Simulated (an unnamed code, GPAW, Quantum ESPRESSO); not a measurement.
# The (210) face of bcc Be (24-atom slab): surface electronic structure, part 2 of 7

Wanted: the bands by layer, the work function or ionisation potential, and valence spectra of the (210) face of bcc Be (24-atom slab).

unnamed code, Quantum ESPRESSO 7.5 and GPAW 26.7.0; DFT, LDA, plane-wave PAW, default files, scalar-relativistic (the session's first sound run).

So far, work function, upper face (eV): step 3 (relaxing the atoms) 4.78.

This is not the structure that Be takes at ambient pressure and room temperature (hexagonal, No. 194); it is a model or a phase of other conditions.

## (4) Bands by layer

This is the main run. States are solved along the surface zone's path and weighed by where they lie along the normal, since photoemission sees the top layers.

The input, input.yaml:

```yaml
crystal:
  lattice:
    - [2.5062419026, 0.0, 0.0]
    - [0.0, 5.6041272623, 0.0]
    - [0.0, 0.0, 26.8894927032]
  atoms:
    - { symbol: Be, position: [1.0, 0.7010614513, 0.7314018571] }
    - { symbol: Be, position: [0.5, 0.405058928, 0.7183065227] }
    - { symbol: Be, position: [1.0, 0.0967482898, 0.6971911264] }
    - { symbol: Be, position: [0.5, 0.8045816897, 0.67353895] }
    - { symbol: Be, position: [1.0, 0.5052116873, 0.654112966] }
    - { symbol: Be, position: [0.5, 0.2056447973, 0.6340412509] }
    - { symbol: Be, position: [1.0, 0.9125023004, 0.6133494317] }
    - { symbol: Be, position: [0.5, 0.616666667, 0.593785974] }
    - { symbol: Be, position: [1.0, 0.316666667, 0.572944647] }
    - { symbol: Be, position: [0.5, 0.016666667, 0.552103319] }
    - { symbol: Be, position: [1.0, 0.716666667, 0.531261991] }
    - { symbol: Be, position: [0.5, 0.416666667, 0.510420664] }
    - { symbol: Be, position: [1.0, 0.116666667, 0.489579336] }
    - { symbol: Be, position: [0.5, 0.816666667, 0.468738009] }
    - { symbol: Be, position: [1.0, 0.516666667, 0.447896681] }
    - { symbol: Be, position: [0.5, 0.216666667, 0.427055353] }
    - { symbol: Be, position: [1.0, 0.916666667, 0.406214026] }
    - { symbol: Be, position: [0.5, 0.6208310336, 0.3866505683] }
    - { symbol: Be, position: [1.0, 0.3276885367, 0.3659587491] }
    - { symbol: Be, position: [0.5, 0.0281216467, 0.345887034] }
    - { symbol: Be, position: [1.0, 0.7287516443, 0.32646105] }
    - { symbol: Be, position: [0.5, 0.4365850442, 0.3028088736] }
    - { symbol: Be, position: [1.0, 0.128274406, 0.2816934773] }
    - { symbol: Be, position: [0.5, 0.8322718827, 0.2685981429] }
kpoints:
  mp_grid: { grid: [14, 8, 1] }
scf:
  occupations: { method: fermi_dirac, width: 0.05 }
  n_extra_bands: 18
hamiltonian:
  xc: lda
  pseudopotentials: { kind: paw }
output:
  forces: true
  write_potential: true
  volumetric_format: []
  efg: { contact_densities: true }
  dos:
    projected:
      site_lists:
        layer_1: [0]
        layer_2: [1]
        layer_3: [2]
        middle: [9, 10, 11, 12, 13, 14]
        other_layers: [3, 4, 5, 6, 7, 8, 15, 16, 17, 18, 19, 20, 21, 22, 23]
    de: 0.05
    e_range: [-30, 12]
    method: { smearing: { sigma: 0.15, scheme: gaussian } }
  eigenstates:
    kpoints:
      - [0.5, 0.0, 0.0]
      - [0.45833333, 0.0, 0.0]
      - [0.41666667, 0.0, 0.0]
      - [0.375, 0.0, 0.0]
      - [0.33333333, 0.0, 0.0]
      - [0.29166667, 0.0, 0.0]
      # [... 28 more points ...]
      - [0.5, 0.16666667, 0.0]
      - [0.5, 0.08333333, 0.0]
    e_range: [-8.0, 4.0]
    unfold:
      supercell_matrix: [[1, 0, 0], [0, 1, 0], [0, 0, 1]]
      layers:
        axis: 3
        edges: [0.119841, 0.355923, 0.412673, 0.587327, 0.644075, 0.880157]
```

Command:

```sh
$ dft run input.yaml --threads 4 --pin off --max-ram 12288MiB --backend cpu --events-out ev --progress --plain --runs-dir out
```

Numbers of over 12 decimals in the logs are rounded to 6 here.

What it wrote:

```text
[...]
Crystal: 24 atoms, lattice volume = 377.671 Å³
Basis set: ecut = 420 eV, 7399 PW (Γ)
Bands: 42, of which v1, the nominal top of the filled ones, is band 24 counted from 1 (23 counted from 0)
Symmetry: 4 space group operations
[...]
k-points: 40 of 112
[...]
SCF iter   1: F=—  HF=-2112.246175 eV  |F-HF|=—  |Δ(HF+E_count)|=         —  Δρ=2.99e-3  dr2=1.68e-1  ethr=1.77e-3  ⟨swp⟩=12.6  Hψ=14875  notcnv=0  defer=162
[...]
SCF iter   7: F=-2112.226320 eV  HF=-2112.226320 eV  |F-HF|=2.97e-9  |Δ(HF+E_count)|=   2.75e-7  Δρ=1.70e-6  dr2=2.54e-8  ethr=2.08e-10  ⟨swp⟩=26.6  Hψ=17574  notcnv=0
SCF 1 converged in 7 iterations: F = -2112.226320 eV  dr2 = 2.54e-8
[...]
SCF converged after 7 iterations
Free energy (F): -2112.226320 eV
[...]
Internal energy: -2112.209732 eV  (E = F + TS)
E sigma→0 (E₀):  -2112.218026 eV
Entropy (-TS):   -0.016588 eV (-0.691 meV/atom)
Fermi energy:    1.812510 eV
[...]
--- Forces (eV/Å), atoms counted from 1 ---
  atom   1  Be     0.00000000    -0.00443787     0.02090863
  atom   2  Be     0.00000000     0.01288567    -0.01065173
  atom   3  Be     0.00000000     0.00163818    -0.02323620
  atom   4  Be     0.00000000     0.02252370    -0.01131403
  atom   5  Be     0.00000000    -0.01021880    -0.02733466
  atom   6  Be     0.00000000    -0.01025915    -0.00406102
  atom   7  Be     0.00000000     0.02691545    -0.03809784
  atom   8  Be     0.00000000    -0.04433347    -0.18272952
  atom   9  Be     0.00000000    -0.05472409    -0.03480400
  atom  10  Be     0.00000000     0.00616206    -0.09638441
  atom  11  Be     0.00000000     0.03305673     0.07799702
  atom  12  Be     0.00000000     0.01631250    -0.00262719
  atom  13  Be     0.00000000    -0.01631250     0.00262719
  atom  14  Be     0.00000000    -0.03305673    -0.07799702
  atom  15  Be     0.00000000    -0.00616206     0.09638441
  atom  16  Be     0.00000000     0.05472409     0.03480400
  atom  17  Be     0.00000000     0.04433347     0.18272952
  atom  18  Be     0.00000000    -0.02691545     0.03809784
  atom  19  Be     0.00000000     0.01025915     0.00406102
  atom  20  Be     0.00000000     0.01021880     0.02733466
  atom  21  Be     0.00000000    -0.02252370     0.01131403
  atom  22  Be     0.00000000    -0.00163818     0.02323620
  atom  23  Be     0.00000000    -0.01288567     0.01065173
  atom  24  Be     0.00000000     0.00443787    -0.02090863
  max |Σ_I F_I| component: 6.94e-18 eV/Å
[...]
atom   1  Be V_zz =    +0.666808   η = 0.0188   by run symmetry: allowed
            electrostatic potential = -235.960285 V   contact ρ = 232.484856 e/Å³
  atom   2  Be V_zz =    +0.509938   η = 0.4181   by run symmetry: allowed
            electrostatic potential = -236.346809 V   contact ρ = 232.399408 e/Å³
  atom   3  Be V_zz =    -0.279055   η = 0.9800   by run symmetry: allowed
            electrostatic potential = -235.928196 V   contact ρ = 232.261667 e/Å³
  atom   4  Be V_zz =    +0.069162   η = 0.1007   by run symmetry: allowed
            electrostatic potential = -236.499161 V   contact ρ = 232.320539 e/Å³
  atom   5  Be V_zz =    +0.116673   η = 0.3079   by run symmetry: allowed
            electrostatic potential = -236.056124 V   contact ρ = 232.245515 e/Å³
  atom   6  Be V_zz =    +0.003900   η = 0.2053   by run symmetry: allowed
            electrostatic potential = -236.061555 V   contact ρ = 232.183207 e/Å³
  atom   7  Be V_zz =    +0.068981   η = 0.1532   by run symmetry: allowed
            electrostatic potential = -235.888804 V   contact ρ = 232.181455 e/Å³
  atom   8  Be V_zz =    +0.079754   η = 0.4469   by run symmetry: allowed
            electrostatic potential = -235.845595 V   contact ρ = 232.141646 e/Å³
  atom   9  Be V_zz =    +0.023547   η = 0.2863   by run symmetry: allowed
            electrostatic potential = -235.695288 V   contact ρ = 232.115248 e/Å³
  atom  10  Be V_zz =    +0.028154   η = 0.8027   by run symmetry: allowed
            electrostatic potential = -235.689520 V   contact ρ = 232.097403 e/Å³
  atom  11  Be V_zz =    -0.059243   η = 0.8895   by run symmetry: allowed
            electrostatic potential = -235.634440 V   contact ρ = 232.082646 e/Å³
  atom  12  Be V_zz =    +0.016374   η = 0.5349   by run symmetry: allowed
            electrostatic potential = -235.605964 V   contact ρ = 232.083380 e/Å³
  atom  13  Be V_zz =    +0.016374   η = 0.5349   by run symmetry: allowed
            electrostatic potential = -235.605964 V   contact ρ = 232.083380 e/Å³
  atom  14  Be V_zz =    -0.059243   η = 0.8895   by run symmetry: allowed
            electrostatic potential = -235.634440 V   contact ρ = 232.082646 e/Å³
  atom  15  Be V_zz =    +0.028154   η = 0.8027   by run symmetry: allowed
            electrostatic potential = -235.689520 V   contact ρ = 232.097403 e/Å³
  atom  16  Be V_zz =    +0.023547   η = 0.2863   by run symmetry: allowed
            electrostatic potential = -235.695288 V   contact ρ = 232.115248 e/Å³
  atom  17  Be V_zz =    +0.079754   η = 0.4469   by run symmetry: allowed
            electrostatic potential = -235.845595 V   contact ρ = 232.141646 e/Å³
  atom  18  Be V_zz =    +0.068981   η = 0.1532   by run symmetry: allowed
            electrostatic potential = -235.888804 V   contact ρ = 232.181455 e/Å³
  atom  19  Be V_zz =    +0.003900   η = 0.2053   by run symmetry: allowed
            electrostatic potential = -236.061555 V   contact ρ = 232.183207 e/Å³
  atom  20  Be V_zz =    +0.116673   η = 0.3079   by run symmetry: allowed
            electrostatic potential = -236.056124 V   contact ρ = 232.245515 e/Å³
  atom  21  Be V_zz =    +0.069162   η = 0.1007   by run symmetry: allowed
            electrostatic potential = -236.499161 V   contact ρ = 232.320539 e/Å³
  atom  22  Be V_zz =    -0.279055   η = 0.9800   by run symmetry: allowed
            electrostatic potential = -235.928196 V   contact ρ = 232.261667 e/Å³
  atom  23  Be V_zz =    +0.509938   η = 0.4181   by run symmetry: allowed
            electrostatic potential = -236.346809 V   contact ρ = 232.399408 e/Å³
  atom  24  Be V_zz =    +0.666808   η = 0.0188   by run symmetry: allowed
            electrostatic potential = -235.960285 V   contact ρ = 232.484856 e/Å³
--- Band table (eV; the first three rows and the last of 40) ---
  k-point 0: bands = [... 20 lower, -0.2131, 0.2384, 1.0823, 2.3422, 3.2118, 4.0403, 4.5524, 4.7781, ... 14 higher]
  k-point 1: bands = [... 20 lower, -0.2541, 0.2034, 1.1391, 2.2374, 3.1951, 4.0023, 4.1708, 4.3077, ... 14 higher]
  k-point 2: bands = [... 20 lower, 0.0106, 0.2906, 1.0216, 1.9043, 2.8585, 3.4503, 3.5520, 3.9159, ... 14 higher]
  k-point 39: bands = [... 20 lower, 0.4077, 0.4077, 1.9817, 1.9817, 2.8379, 2.8379, 3.2702, 3.2702, ... 14 higher]
```

Run time: 34 s. Hardware: 4 threads of Arm Neoverse V1, shared host; peak memory 1.1 GiB; 2.2 min of CPU time.

This step gave:

| Property | Result |
| --- | --- |
| free energy | -2112.2263 eV |
| energy at zero smearing | -2112.2180 eV |
| smearing term TS | 0.01659 eV |
| Fermi energy | 1.813 eV |
| share of occupied states in no projected shell | 0.3756 of the occupied states in the window |
| DOS at the Fermi level | 2.027 states/eV/cell |
| work function, upper face | 4.747 eV |
| work function, lower face | 4.747 eV |

A(k,E), total over k along the path and E. Zero: Fermi level.

Values in eV⁻¹, 12 rows by 16 columns, each cell a mean:
```
3.3 3.7 3.1 2.9 3.1 2.9 2.7 2.6 3.0 3.3 3.6 4.2 5.0 5.0 4.8 3.1
6.2 4.2 3.2 2.8 1.8 1.4 2.7 2.3 2.2 3.2 5.4 4.3 4.7 6.8 5.8 6.9
4.8 3.8 1.6 1.7 1.3 1.2 1.2 2.5 2.9 3.0 3.0 3.6 3.2 3.1 4.1 4.4
0.3 1.3 2.1 1.7 0.5 0.4 1.0 0.9 0.7 1.3 1.3 1.9 2.6 1.9 0.4 0.3
0.2 0.8 2.5 2.4 1.4 1.2 1.3 1.9 2.0 1.8 2.4 2.0 1.6 1.2 1.5 0.3
2.3 2.9 2.9 2.1 2.1 2.2 2.2 2.0 2.1 2.7 3.8 3.0 1.5 1.5 2.5 2.3
4.2 3.6 2.6 1.5 1.7 1.9 2.2 2.5 2.7 3.0 4.1 5.1 2.5 2.2 2.7 4.1
4.8 4.1 3.0 2.0 1.3 1.5 1.7 2.4 2.7 3.0 2.5 3.5 3.6 3.2 3.7 4.7
5.8 4.4 2.5 2.1 2.8 2.3 2.0 2.6 2.9 1.7 1.7 2.0 4.6 3.7 4.9 6.1
3.5 4.5 3.0 2.5 2.3 2.3 2.8 2.5 2.0 2.0 1.1 1.9 4.3 5.8 5.5 3.1
2.7 2.0 3.6 2.9 2.9 2.7 2.7 1.3 0.6 1.4 1.7 1.8 2.8 5.8 3.1 3.0
1.8 1.0 1.9 4.0 2.7 2.8 1.7 1.6 1.8 1.1 1.8 2.1 2.5 0.7 2.0 2.4
```
Columns: k along the path (Å⁻¹) from 0 to 3.63 (not evenly spaced); rows upwards: E (eV) from -7.7 to 3.07.

A(k,E), top over k along the path and E. Zero: Fermi level.

Ten even steps from '0' (0.03 eV⁻¹) to '9' (1.78 eV⁻¹), each cell a mean:
```
4655443333333232457652456345459999644
3455443222222322211124356875774453343
7553323331100022122223455434237655657
7765323102222221200000122333354567787
3354420041110002333344321223411222233
0013211421222221023321247775422000000
0000336200000002200000100111332300000
0000053322222222134455540013200030000
0000336532111001322111124463221104000
0135454244433334322234459723223442510
7764532334444542233333553762110014467
7887322123333223555555245565434432377
8644520221122234333345422246432235778
3553244102222121334432222114576666543
6445412432011323122223200123446655566
3654243123333022433210002211443334333
5352422421222423100000131022255666655
1323143234432241111233200221435653111
4211323532123312211100013204144323344
1210132145433342200001331141321122221
1012003321233221023333102414110000111
0110110233222211211000143041100000000
```
Columns: k along the path (Å⁻¹) from 0 to 3.63 (not evenly spaced); rows upwards: E (eV) from -7.7 to 3.07.

A(k,E), middle over k along the path and E. Zero: Fermi level.

Ten even steps from '_' (0.06 eV⁻¹) to '@' (4.41 eV⁻¹), each cell a mean:
```
....::::::::....::--==::::--::......::::::..--__..__..--==::==----==::....
..::::::::::..::----::....::--....______..::----::----::--==::::--::::::..
++==--::::------::::________::--::::::::::--==**++++==--::====++====++==++
@@**++++--::--..__..__________..--::..........::++----====**####******%%@@
++##++::::..____..________________::::::----------++--::::::++--==++++**++
____..::________::__________________________....__..--::::::..____________
________..______________________________________________..::..::__________
__________..__--__________________............::________..______::________
________..__....________________________________..______..________..______
______......--______________________............::____::..........__..____
____..__........__________________..________......::....__________....____
__..::....==..__________________............__..--**==..::........__....__
........--::__..______________..................--****::________....::....
====--::--::::..____..______..__............::----..==::..............--==
**==--==--__..::::..______::....__......::::==::__..::##........::::--++**
==++--==..::..__..::::::::__..__..::------::____....__..++::......--======
****++::::....::..__......--..::..::....____..::______..**++====++++####**
__::##--..::::....::::......::..--....::::::..____....__::**====++**--..__
::....==--....::....__......__::........________....__::__==++**++::::::::
..--..__====::..::::::::..::::::..__________....____::__::::@@**--::::....
--____..__::++::::..........--..____........____..::__::..==__::==++====--
::..____..__..++++::::....--____..____________::..__..__--..________..::::
```
Columns: k along the path (Å⁻¹) from 0 to 3.63 (not evenly spaced); rows upwards: E (eV) from -7.7 to 3.07.

Peaks of A(k,E) at the labelled points: for each region the eleven nearest the zero at most, each over 6 % of that point's highest, and the highest may be left out; weight and spread sum the levels within three half widths or 0.3 eV, so near peaks share levels. Peaks of the spectral function, the first 40 of 124 rows:

```tsv
point	weight on	E (eV)	A (1/eV)	weight near the peak	rms spread of levels (eV)
X	total	-2.94	8.069	4	0.104
X	total	-2.74	7.952	4	0.104
X	total	-2.06	6.712	2	0
X	total	0.94	7.679	4	0.138
X	total	1.2	9.166	6	0.194
X	total	1.42	10.61	6	0.137
X	total	1.5	10.2	6	0.137
X	total	2	9.536	4	0.069
X	total	2.08	9.427	4	0.069
X	total	3.08	7.313	4	0.151
X	top	-3.96	1.159	0.662	0.102
X	top	-3.54	1.095	0.28	0
X	top	-2.94	2.7	1.45	0.103
X	top	-2.74	2.985	1.45	0.103
X	top	-2.06	2.785	0.844	0
X	top	1.2	1.939	0.975	0.148
X	top	1.4	1.668	0.932	0.115
X	top	2	2.138	0.939	0.068
X	top	2.08	2.203	0.939	0.068
X	top	3.08	1.845	1.165	0.149
X	middle	-3.94	3.971	1.645	0.102
X	middle	-3.54	3.364	0.955	0
X	middle	-2.94	1.134	0.448	0.102
X	middle	-2.76	0.874	0.448	0.102
X	middle	-2.06	0.454	0.117	0
X	middle	0.92	4.618	2.018	0.132
X	middle	1.2	3.656	2.792	0.202
X	middle	1.52	5.124	1.938	0.066
X	middle	1.98	3.244	1.289	0.068
X	middle	3.08	1.754	0.712	0.138
Γ	total	-2.96	3.481	1	0
Γ	total	-2.46	3.551	1	0
Γ	total	-2.02	3.581	1	0
Γ	total	-1.58	3.471	1	0
Γ	total	-0.74	3.292	1	0
Γ	total	0.52	3.278	1	0
Γ	total	1.4	3.349	1	0
Γ	total	2.22	3.465	1	0
Γ	total	2.74	3.998	2	0.113
Γ	total	2.96	4.043	2	0.113
```

The DOS has structure finer than the step of the table below, so its rows give means over 0.5 eV, whole bins alone (the curve runs from -13.5 to 3.33 eV). Peaks (eV: height): total -7.58: 4.53, -3.98: 6.88, -3.38: 6.09, -2.58: 6.23, -1.77: 6.10, -0.68: 4.53, 2.12: 9.28; Be 2s -8.88: 3.86, -7.58: 4.17, -6.58: 4.26, -5.88: 4.89, -0.68: 1.31, 1.12: 3.60; Be 2p* -3.88: 3.61, -3.38: 3.64, -2.88: 4.07, -1.77: 4.28, -0.68: 3.22, 2.12: 6.35, 2.73: 5.45.

* holds the states left over by the projection beside any projected weight of its own. DOS against E, zero at the Fermi level; means over each step; values in states/eV/cell:

```tsv
E (eV)	total	Be 2s	Be 2p*
-12.5	0	0	0
-12.0	0.0183	0.0181	1.7e-4
-11.5	0.606	0.600	0.00621
-11.0	1.33	1.31	0.0178
-10.5	1.67	1.65	0.0288
-10.0	2.36	2.31	0.0519
-9.5	2.64	2.57	0.0745
-9.0	3.17	3.05	0.118
-8.5	3.16	3.01	0.147
-8.0	3.76	3.53	0.234
-7.5	3.92	3.60	0.314
-7.0	4.44	3.97	0.469
-6.5	4.66	3.99	0.671
-6.0	5.18	4.18	1.01
-5.5	5.47	4.00	1.47
-5.0	6.42	3.89	2.52
-4.5	6.20	3.33	2.88
-4.0	6.48	3.18	3.30
-3.5	5.64	2.39	3.24
-3.0	5.53	2.08	3.45
-2.5	5.89	2.14	3.75
-2.0	4.92	1.61	3.31
-1.5	4.95	1.56	3.40
-1.0	3.28	0.856	2.42
-0.5	3.51	0.969	2.54
0.0	2.22	0.523	1.69
0.5	3.58	0.998	2.59
1.0	6.32	2.75	3.57
1.5	7.54	3.21	4.32
2.0	8.29	2.79	5.50
2.5	7.37	2.18	5.19
3.0	6.40	1.56	4.84
```

Sums over each group's atoms; a table of it gives point samples, which can step over narrow peaks. DOS of the group against E, zero at the Fermi level; values in states/eV:

```tsv
E (eV)	other layers: Be 2s	middle: Be 2s	layer 3: Be 2s	layer 2: Be 2s	layer 1: Be 2s
-13	0	0	0	0	0
-12	0.00253	0.00293	2.0e-5	9.1e-6	4.2e-6
-11	0.808	0.460	0.0114	0.00584	0.00295
-10	1.50	0.753	0.0408	0.0266	0.0152
-9	1.96	0.866	0.0731	0.0667	0.0415
-8	2.22	0.988	0.107	0.0985	0.0710
-7	2.54	1.12	0.167	0.127	0.0971
-6	2.51	1.21	0.193	0.153	0.142
-5	2.47	0.891	0.203	0.216	0.220
-4	1.99	0.695	0.191	0.166	0.234
-3	1.31	0.275	0.126	0.171	0.122
-2	1.01	0.210	0.0536	0.154	0.0938
-1	0.458	0.0937	0.0503	0.0568	0.0711
0	0.309	0.0512	0.0307	0.0339	0.0454
1	1.62	1.05	0.122	0.0564	0.124
2	1.70	0.831	0.123	0.0657	0.101
3	1.02	0.221	0.0668	0.0965	0.107
```

This run's widths, added to any smearing of the DOS itself: Gaussian 0.15 eV, Lorentzian 0.1 eV plus 0.05 an eV of depth. Intensity against binding energy, zero at the Fermi level; values in % of the maximum within 13 eV:

```tsv
binding energy (eV)	21.2 eV	60 eV	1486.7 eV	5414.7 eV	8047.8 eV
-1.0	1.77	1.64	1.35	1.30	1.29
-0.5	2.91	2.62	1.94	1.85	1.83
0.0	19.0	15.6	8.13	7.43	7.32
0.5	62.3	53.9	29.5	27.0	26.7
1.0	58.3	50.0	26.9	24.4	24.0
1.5	84.5	74.8	45.2	41.7	41.1
2.0	83.4	73.8	46.8	43.6	43.1
2.5	96.0	84.9	59.0	55.6	55.0
3.0	92.9	86.3	60.2	56.1	55.4
3.5	92.5	90.0	67.5	63.4	62.8
4.0	99.1	99.8	83.3	79.4	78.7
4.5	93.6	96.4	87.6	84.3	83.7
5.0	89.4	94.5	96.2	93.8	93.4
5.5	72.7	78.7	96.1	95.6	95.6
6.0	63.6	71.2	96.5	96.9	97.0
6.5	55.3	63.5	91.9	92.9	93.1
7.0	48.2	53.8	87.5	89.6	90.0
7.5	42.2	46.9	80.9	83.4	83.9
8.0	37.4	40.8	75.6	78.6	79.2
8.5	31.1	32.2	66.3	69.8	70.4
9.0	27.7	27.8	61.2	64.9	65.5
9.5	22.3	20.9	51.7	55.5	56.1
10.0	18.3	16.4	44.0	47.6	48.2
10.5	13.5	11.5	34.0	37.0	37.6
11.0	8.76	7.69	24.9	27.4	27.8
11.5	-	4.22	14.3	15.7	16.0
12.0	-	2.19	6.31	6.89	6.99
12.5	-	1.41	3.46	3.73	3.77
13.0	-	1.05	2.34	2.51	2.54
```

Maxima picked by a test of local sharpness, so broad peaks and shoulders can be missing; peaks within 0.45 eV of a curve's cut are left out. Valence peaks, by row:

```tsv
photon energy (eV)	binding energy (eV)	height (% of the maximum within 13 eV)	main shell	its share (%)
21.2	4.7	94.8	Be 2p*	52.25
21.2	3.9	100	Be 2p*	58.3
21.2	3.35	92.87	Be 2p*	63.15
21.2	2.7	98.04	Be 2p*	68.75
21.2	1.75	93.26	Be 2p*	72.4
21.2	0.65	70.19	Be 2p*	74.53
60	4.7	97.4	Be 2s	70.97
60	3.95	100	Be 2s	67.05
60	2.8	87.85	Be 2s	56.47
60	1.75	81.84	Be 2s	52.91
60	0.65	61.29	Be 2s	51.28
1487	6.55	92.14	Be 2s	99.77
1487	5.8	100	Be 2s	99.63
1487	5.1	96.98	Be 2s	99.32
1487	2.6	59.95	Be 2s	98.11
1487	1.75	49	Be 2s	97.67
1487	0.65	33.67	Be 2s	97.37
5415	6.6	93.24	Be 2s	99.95
5415	5.8	100	Be 2s	99.92
5415	2.6	56.4	Be 2s	99.55
5415	1.8	45.38	Be 2s	99.44
5415	0.65	30.86	Be 2s	99.35
8048	6.6	93.47	Be 2s	99.97
8048	5.8	100	Be 2s	99.95
8048	2.6	55.83	Be 2s	99.71
8048	1.8	44.82	Be 2s	99.64
8048	0.65	30.41	Be 2s	99.58
```

[end of part 2 of 7]

[Logs are printed without paths, hosts, clocks, repeated set-up lines and the standing remarks that a program may print on its own settings, such as how far it seeks lower states.]

[Hosts, paths, dates, database ids (printed as entryN), source tags and the programs' standing remarks are cut or masked in the printed files.]

[Maps of the electrostatic potential energy from the unnamed code leave out the sawtooth potential of an applied field or a dipole correction, so their vacuum need not be flat; work functions include it.]
